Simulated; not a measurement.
# H_O (−1) in a 90-atom cell of La2O3 (P-3m1), part 2 of 2

Wanted: the geometry of H_O at charge −1 in La2O3 (P-3m1), and the states that it brings. We take a cell of 90 host atoms with 1 O taken out and 1 H put in.

Plane-wave PAW DFT, PBE; relaxation and single points of a defect supercell at fixed charge in a uniform background.

So far: Set-up; Relaxation, PBE.

**2. Relaxation, PBE (continued)**

Level of this step: plane-wave PAW DFT, PBE; relaxation of all atoms of a defect supercell at fixed charge in a uniform background; PAW set soft_1.

The steps of the relaxation:

| step | energy less that of the first step (eV) | largest force component (eV/Å) |
| --- | --- | --- |
| 1 | 0.0000 | 1.5309 |
| 2 | -0.6297 | 1.5227 |
| 3 | -1.3518 | 0.4262 |
| 4 | -1.5046 | 0.2300 |
| 5 | -1.5708 | 0.1838 |
| 6 | -1.5932 | 0.1741 |
| 7 | -1.6188 | 0.0967 |
| 8 | -1.6391 | 0.0529 |
| 9 | -1.6525 | 0.0848 |
| 10 | -1.6603 | 0.0641 |
| 11 | -1.6655 | 0.0449 |
| 12 | -1.6674 | 0.0247 |
| 13 | -1.6686 | 0.0131 |
| 14 | -1.6690 | 0.0089 |

The atoms that moved most (Å, from the sites as typed, ahead of the random displacement, the mean shift of all atoms taken out):

| atom | dx | dy | dz | length |
| --- | --- | --- | --- | --- |
| O58 | 0.084 | -0.001 | -0.106 | 0.135 |
| O88 | -0.043 | -0.073 | -0.104 | 0.134 |
| O48 | -0.038 | 0.072 | -0.105 | 0.133 |
| La87 | 0.036 | 0.093 | 0.048 | 0.110 |
| La47 | -0.097 | -0.015 | 0.046 | 0.109 |
| La77 | 0.063 | -0.075 | 0.045 | 0.108 |
| O44 | 0.047 | 0.022 | 0.078 | 0.094 |
| O74 | -0.043 | 0.030 | 0.077 | 0.093 |

The largest force component ends at 0.0089 eV/Å, within the tolerance of 0.01 eV/Å. The energy fell by 1.67 eV, counted from the randomly displaced start.

Neighbours of H90 at the end:

| atom | distance (Å) |
| --- | --- |
| La81 | 2.821 |
| La51 | 2.821 |
| La41 | 2.822 |
| La77 | 2.850 |
| La47 | 2.852 |
| La87 | 2.852 |
| O88 | 3.043 |
| O58 | 3.043 |
| O48 | 3.046 |
| O84 | 3.061 |
| O74 | 3.062 |
| O44 | 3.062 |

**3. Single point**

This run also reports how far each state near the gap is spread.

qm1.point/input.yaml reads:

```yaml
crystal:
  checkpoint: "../qm1.relax_smeared.run"
  host: checkpoint
total_charge: -1
basis:
  ecutwfc: 420
  xc_grid: 2
hamiltonian:
  xc: pbe
  pseudopotentials: { kind: paw, paw: { folder: soft_1 } }
kpoints:
  mp_grid: { grid: [1, 1, 1] }
scf:
  occupations: { method: fermi_dirac, width: 0.01 }
  max_iter: 60
output:
  forces: true
  eigenvalues: true
  charged_corrections:
    epsilon: [4.91, 4.91, 4.84]
    static_epsilon: [26.3, 26.3, 27.07]
    defect_position: [0.666667, 0.666667, 0.5]
  eigenstates: { localisation: true }
  populations: true
  band_densities: [{ bands: [v1, v1] }, { bands: [c1, c1] }]
  write_density: true
  write_potential: true
  volumetric_format: npy
checkpoint:
  read: "../qm1.relax_smeared.run"
  write: "../qm1.point.run"
  compress: false
  write_wavefunctions: false
  write_every: 100000
```

Launch:

```bash
> dft run input.yaml --threads 4 --pin off --max-ram 11304MiB --backend cpu --events-out ev --progress --plain --runs-dir out
```

Numbers of over 12 decimals in the logs are rounded to 6 here.

Output:

```text
[...]
crystal.checkpoint: the structure is that of <dir>, a `relax` run, at its step 14: its result, under pbe at a charge of -1 e; 90 atoms read, 0 with a starting moment; crystal.structure_sha256 for this input is
La: projections on atomic orbitals take those of the free atom [Kr 4d10] 4f0 5s2 5p6 5d1 6s2, of charge +0.00 (hamiltonian.pseudopotentials.projection_atoms); the dataset's partial waves leave at most 1.9e-5 of an orbital's norm unspanned inside its sphere
[...]
Crystal: 90 atoms, lattice volume = 1497.829 Å³
Basis set: ecut = 420 eV, 29333 PW (Γ), exchange–correlation on 160×160×180 points (8 copies of the dense FFT grid, shifted against one another)
Bands: 448, of which v1, the nominal top of the filled ones, is band 358 counted from 1 (357 counted from 0)
Symmetry: 1 space group operations
[...]
k-points: 1
[...]
Stability of the state it starts from, as read at its close in the unpolarized treatment: not read negative (Ritz values of 1 − χ₀K, real part plus size of imaginary part, from 1.1 to 1.8, by its mixing steps under no symmetry)
[...]
SCF iter   1: F=—  HF=-255257.460574 eV  |F-HF|=—  |Δ(HF+E_count)|=         —  Δρ=2.23e-6  dr2=7.00e-8  ethr=3.09e-11  ⟨swp⟩=5.0  Hψ=1150  notcnv=0
[...]
SCF iter   2: F=-255257.460574 eV  HF=-255257.460574 eV  |F-HF|=1.55e-8  |Δ(HF+E_count)|=   1.97e-8  Δρ=1.23e-6  dr2=2.64e-8  ethr=9.77e-12  ⟨swp⟩=10.0  Hψ=2597  notcnv=0
SCF 1 converged in 2 iterations: F = -255257.460574 eV  dr2 = 2.64e-8
[...]
SCF converged after 2 iterations
Free energy (F): -255257.460574 eV
[...]
Internal energy: -255257.460574 eV  (E = F + TS)
E sigma→0 (E₀):  -255257.460574 eV
Fermi energy:    13.010883 eV
[...]
--- Forces (eV/Å), atoms counted from 1 ---
  atom   1  La    -0.00299743     0.00505414     0.00049812
  atom   2  La     0.00130422     0.00427815     0.00309842
  [... 38 atoms left out ...]
  atom  41  La    -0.00298311     0.00197846    -0.00121446
  [... 5 atoms left out ...]
  atom  47  La    -0.00452713    -0.00070920    -0.00073808
  atom  48  O      0.00071576    -0.00026856    -0.00099235
  [... 2 atoms left out ...]
  atom  51  La     0.00238298     0.00002409    -0.00251035
  [... 6 atoms left out ...]
  atom  58  O      0.00082946     0.00242490    -0.00379197
  [... 18 atoms left out ...]
  atom  77  La    -0.00216434    -0.00274055     0.00066883
  [... 3 atoms left out ...]
  atom  81  La    -0.00166847    -0.00328717    -0.00152628
  [... 5 atoms left out ...]
  atom  87  La     0.00325035     0.00453274    -0.00245016
  atom  88  O      0.00049219     0.00181082    -0.00100153
  [... 1 atom left out ...]
  atom  90  H      0.00024631    -0.00033476     0.00010197
  max |Σ_I F_I| component: 2.30e-5 eV/Å
[...]
F Makov-Payne    = n/a  (the rows are of the electrons' constant alone; dft place-levels tells what screens the charge)
[...]
--- Band table (eV) ---
[...]
--- Löwdin populations: 90 sites ---
  site symbol       q [e]
     0     La     10.1644
     1     La     10.1614
  [... 38 atoms left out ...]
    40     La     10.2123
  [... 5 atoms left out ...]
    46     La     10.2482
    47      O      6.4876
  [... 2 atoms left out ...]
    50     La     10.2121
  [... 6 atoms left out ...]
    57      O      6.4858
  [... 18 atoms left out ...]
    76     La     10.2465
  [... 3 atoms left out ...]
    80     La     10.2123
  [... 5 atoms left out ...]
    86     La     10.2492
    87      O      6.4853
  [... 1 atom left out ...]
    89      H      1.2805
  spilling = 0.002044 (of n_electrons = 716.000000)
--- Band densities, each state counted as filled ---
  window                                       electrons  max residual (eV)  cut levels
  bands: [v1, v1]                               2.000000             1.2e-9           0
  bands: [c1, c1]                               2.000000             3.4e-5           0
```

Elapsed: 23 s, on 4 threads of Arm Neoverse V1, shared host; peak memory 2.1 GiB.

States next to the filling edge at the first k-point, on the run's own zero (eigenstates.tsv). The participation number counts the atoms that a state is spread over, of 90; bands count from 0.

| spin | band | energy (eV) | occupation | participation | largest share on | share |
| --- | --- | --- | --- | --- | --- | --- |
| both | 352 | 9.255 | 2.00 | 60.8 | O33 | 0.02 |
| both | 353 | 9.280 | 2.00 | 36.7 | O65 | 0.05 |
| both | 354 | 9.297 | 2.00 | 27.5 | O40 | 0.08 |
| both | 355 | 9.299 | 2.00 | 27.5 | O40 | 0.08 |
| both | 356 | 9.361 | 2.00 | 37.1 | H90 | 0.06 |
| both | 357 | 12.824 | 2.00 | 49.9 | La87 | 0.03 |
| both | 358 | 13.202 | 0.00 | 45.7 | La87 | 0.04 |
| both | 359 | 13.208 | 0.00 | 45.1 | La77 | 0.05 |
| both | 360 | 13.280 | 0.00 | 73.6 | La21 | 0.02 |
| both | 361 | 13.386 | 0.00 | 54.6 | La81 | 0.03 |
| both | 362 | 13.387 | 0.00 | 54.4 | La41 | 0.04 |

Under PBE at the zone centre alone, the highest filled state is spread over 50 of 90 atoms, and the lowest empty one, 0.38 eV above it, is spread over 46 of 90 atoms.

Valence electrons by atom (Löwdin), nearest atoms first, with the excess over far atoms of the same element, which can also hold differences between inequivalent host sites (the log counts sites from 0):

| atom | distance from the centre (Å) | electrons | excess |
| --- | --- | --- | --- |
| H90 | 0.02 | 1.280 | - |
| La81 | 2.83 | 10.212 | 0.034 |
| La51 | 2.83 | 10.212 | 0.034 |
| La41 | 2.83 | 10.212 | 0.034 |
| La77 | 2.84 | 10.246 | 0.068 |
| La87 | 2.84 | 10.249 | 0.071 |
| La47 | 2.84 | 10.248 | 0.070 |
| O88 | 3.03 | 6.485 | -0.070 |

Smooth density of the highest filled band in the ab plane at fractional z = 0.500, through the centre, with atoms of O and H within 0.45 Å of it.

Ten steps, logarithmic in the rise over the least value, from '0' (0.00 × 1e-3 Å⁻³) to '9' (2.72 × 1e-3 Å⁻³), each cell a mean:
```
754443100022036787531442110344457
444322443100035665300134531455544
442257764101112320003577632666544
322678763134433232025777524676554
114677642455544443135665235655432
024565324554444454213431134322100
102321345556544566420012211455420
400013455689655666432353125776414
211014555687556664212441146775224
344314554544555422210221145653001
676414554444432466531344212210035
876324544443225777523566542210357
764123332221146776335666543321467
530001222000145552245555433321355
110145664203212212444455433431021
321467764136400023434797544431002
203678753011110023346886444310002
013566531124543023445654432244310
111221000357764134444444225666410
443333312578763134444432257776313
555554313677641133332211467764134
455555412455310012210002455532344
676555420111001456643100122023444
985455410023214677652143000244447
```
Columns run along a (11.8 Å), rows up along b (11.8 Å). Atoms in or near the plane, at fractional coordinates: O at (0.00, 0.00), O at (0.00, 0.33), O at (0.00, 0.67), O at (0.33, 0.00), O at (0.33, 0.33), O at (0.33, 0.67), O at (0.67, 0.00), O at (0.67, 0.33), H at (0.67, 0.67).

Smooth density of the lowest empty band in the ab plane at fractional z = 0.500, through the centre, with atoms of O and H within 0.45 Å of it.

Values in units of 1e-3 Å⁻³, 13 rows by 16 columns, each cell a mean:
```
1.2 4.9 4.6 1.0 0.1 0.2 0.1 0.5 0.4 0.1 0.2 0.2 1.7 4.5 2.2 0.3
5.7 4.9 0.9 0.1 0.9 1.8 1.9 1.5 1.3 0.7 0.3 0.2 0.5 2.0 1.9 2.9
2.6 0.5 0.2 1.9 4.2 3.6 3.0 3.1 3.3 1.7 0.9 0.5 0.1 0.6 1.7 3.2
0.2 0.1 1.4 3.7 2.1 0.6 0.5 2.2 2.8 1.2 0.5 0.2 0.0 0.1 0.1 0.3
0.2 0.2 1.9 2.1 0.2 0.6 1.2 2.3 0.9 0.2 0.1 0.0 0.0 0.2 0.2 0.5
0.7 0.2 1.9 2.3 1.7 2.8 3.1 0.8 0.8 1.0 0.6 0.1 0.0 0.1 0.1 0.3
1.1 0.3 2.3 4.7 5.7 4.0 0.9 0.8 1.5 1.0 0.3 0.0 0.0 0.0 0.4 1.3
0.2 0.3 1.7 3.2 2.5 0.6 0.1 0.4 0.3 0.1 0.0 0.0 0.0 0.0 0.3 0.5
0.1 0.1 0.5 0.5 0.2 0.2 0.1 0.3 0.3 0.1 0.4 0.1 0.1 0.1 0.1 0.1
0.5 0.5 0.4 0.3 0.1 0.3 0.8 1.0 0.4 0.0 0.1 0.1 0.5 0.5 0.2 0.2
4.1 4.1 3.0 1.4 0.1 0.8 1.0 0.5 0.1 0.1 0.0 0.2 0.5 0.3 0.3 2.2
2.5 2.0 2.9 1.9 0.1 0.5 0.3 0.1 0.6 0.4 0.0 0.2 0.2 0.7 3.5 4.3
1.1 0.9 3.8 2.3 0.2 0.5 0.2 0.7 1.3 0.4 0.3 0.3 0.9 4.1 4.4 1.0
```
Columns run along a (11.8 Å), rows up along b (11.8 Å). Atoms in or near the plane, at fractional coordinates: O at (0.00, 0.00), O at (0.00, 0.33), O at (0.00, 0.67), O at (0.33, 0.00), O at (0.33, 0.33), O at (0.33, 0.67), O at (0.67, 0.00), O at (0.67, 0.33), H at (0.67, 0.67).

Electrostatic potential energy in the ab plane at fractional z = 0.500, through the centre, with atoms of O and H within 0.45 Å of it. With pseudopotentials it is smooth inside the atoms' cores, unlike the true potential.

Ten even steps from '0' (-26 eV) to '9' (14 eV), each cell a mean:
```
169999999301699999993016999999940
899989999878999999998799999999987
999889999999998899999999988999999
999999999999999999999999999999999
999999988999999999899999999998899
999999889999999998899999999998999
437999999974389999999988999999998
006999999600179999999516999999971
159999999201699999998559999999940
899999999779999999999999999999987
999889999999998899999999988999999
999999999999999999999999999999999
999999988999999999989999999998899
999999889999999998899999999988999
437999999985489999999854899999998
017999999610179999997100799999971
169999999201699999993015999999930
899999999768999899997689999999987
999889999999998899999999988999999
999999999999999999999999999999999
999999988999999999889999999998899
999999889999999998899999999988999
436999999984379999999733799999998
006999999710179999996001799999971
```
Columns run along a (11.8 Å; values clipped at the 3rd and 97th percentile), rows up along b (11.8 Å). Atoms in or near the plane, at fractional coordinates: O at (0.00, 0.00), O at (0.00, 0.33), O at (0.00, 0.67), O at (0.33, 0.00), O at (0.33, 0.33), O at (0.33, 0.67), O at (0.67, 0.00), O at (0.67, 0.33), H at (0.67, 0.67).

From the caveats of place-levels on the PBE run of this state at the zone centre alone, each cut to its opening words:

- charge −1: it parts from the run at its places by a charge that spreads by about 4.9 Å along one vector (1.8 Å or more is wide), by its potential at epsilon [4.91, 4.91, [...]
- charge −1: its only k-point is the zone centre, where a defect's energies can be off by tenths of an eV or more
- charge −1: its displacements don't fall off away from the defect: farther atoms stand 0.043 Å off the host's places

**4. Summary of results**

```yaml
charge: −1
total_moment: none, the run has no spin polarisation
energy_gained_in_the_first_finished_relaxation_of_this_state_as_set_up: 1.67 eV, from the randomly displaced start
largest_displacement_from_the_ideal_sites: 0.14 Å
neighbours_of_h90: La 2.82, La 2.82, La 2.82, La 2.85, La 2.85, La 2.85 Å
move_of_h90_off_its_site: 0.01 Å
highest_filled_state_at_the_first_k_point: spread over 50 of 90 atoms
lowest_empty_state_at_the_first_k_point: 0.38 eV above it, spread over 46 of 90 atoms
```

In words: At charge −1 the cell relaxes by 1.67 eV from its start (a figure that depends in part on that start) in its first finished relaxation; after the last one (PBE) atoms stand up to 0.14 Å from the ideal sites; at the first k-point the highest filled state is spread over 50 of 90 atoms and the lowest empty one lies 0.38 eV above it. place-levels (PBE) holds charge −1 at 0 μB (lowest) and 2 μB (0.15 eV over the lowest), and puts (+1/−1) at 3.66 eV above the valence top, with a gap of 3.84 eV. The energy fell by 1.669 eV from the randomly displaced start; against the sites as typed, O58 ends farthest off, by 0.14 Å, once the mean shift is taken out. Against a neutral run at the same places, place-levels reads the difference in charge as wide (4.95 Å where it is widest against the cell, wide from 1.77 Å); the carrier so read can be that of either run. What this leaves open: sampling at the zone centre alone can move energies of charged and open-shell states by tenths of an eV or more in cells of this size; PBE makes the gap too small and tends to spread out bound carriers; spin–orbit coupling, which can matter with heavy atoms, is left out.

[Logs are printed without paths, hosts, clocks, repeated set-up lines and the standing remarks that a program may print on its own settings, such as how far it seeks lower states.]

[Hosts, paths, dates, database ids (printed as entryN), source tags and the programs' standing remarks are cut or masked in the printed files.]

[A defect's name tells the site on which it was built; relaxed atoms can leave that site.]

[For some hosts the program warned that the k-mesh of the response run may be too coarse for force constants and the static dielectric constant; such warnings are not shown here.]
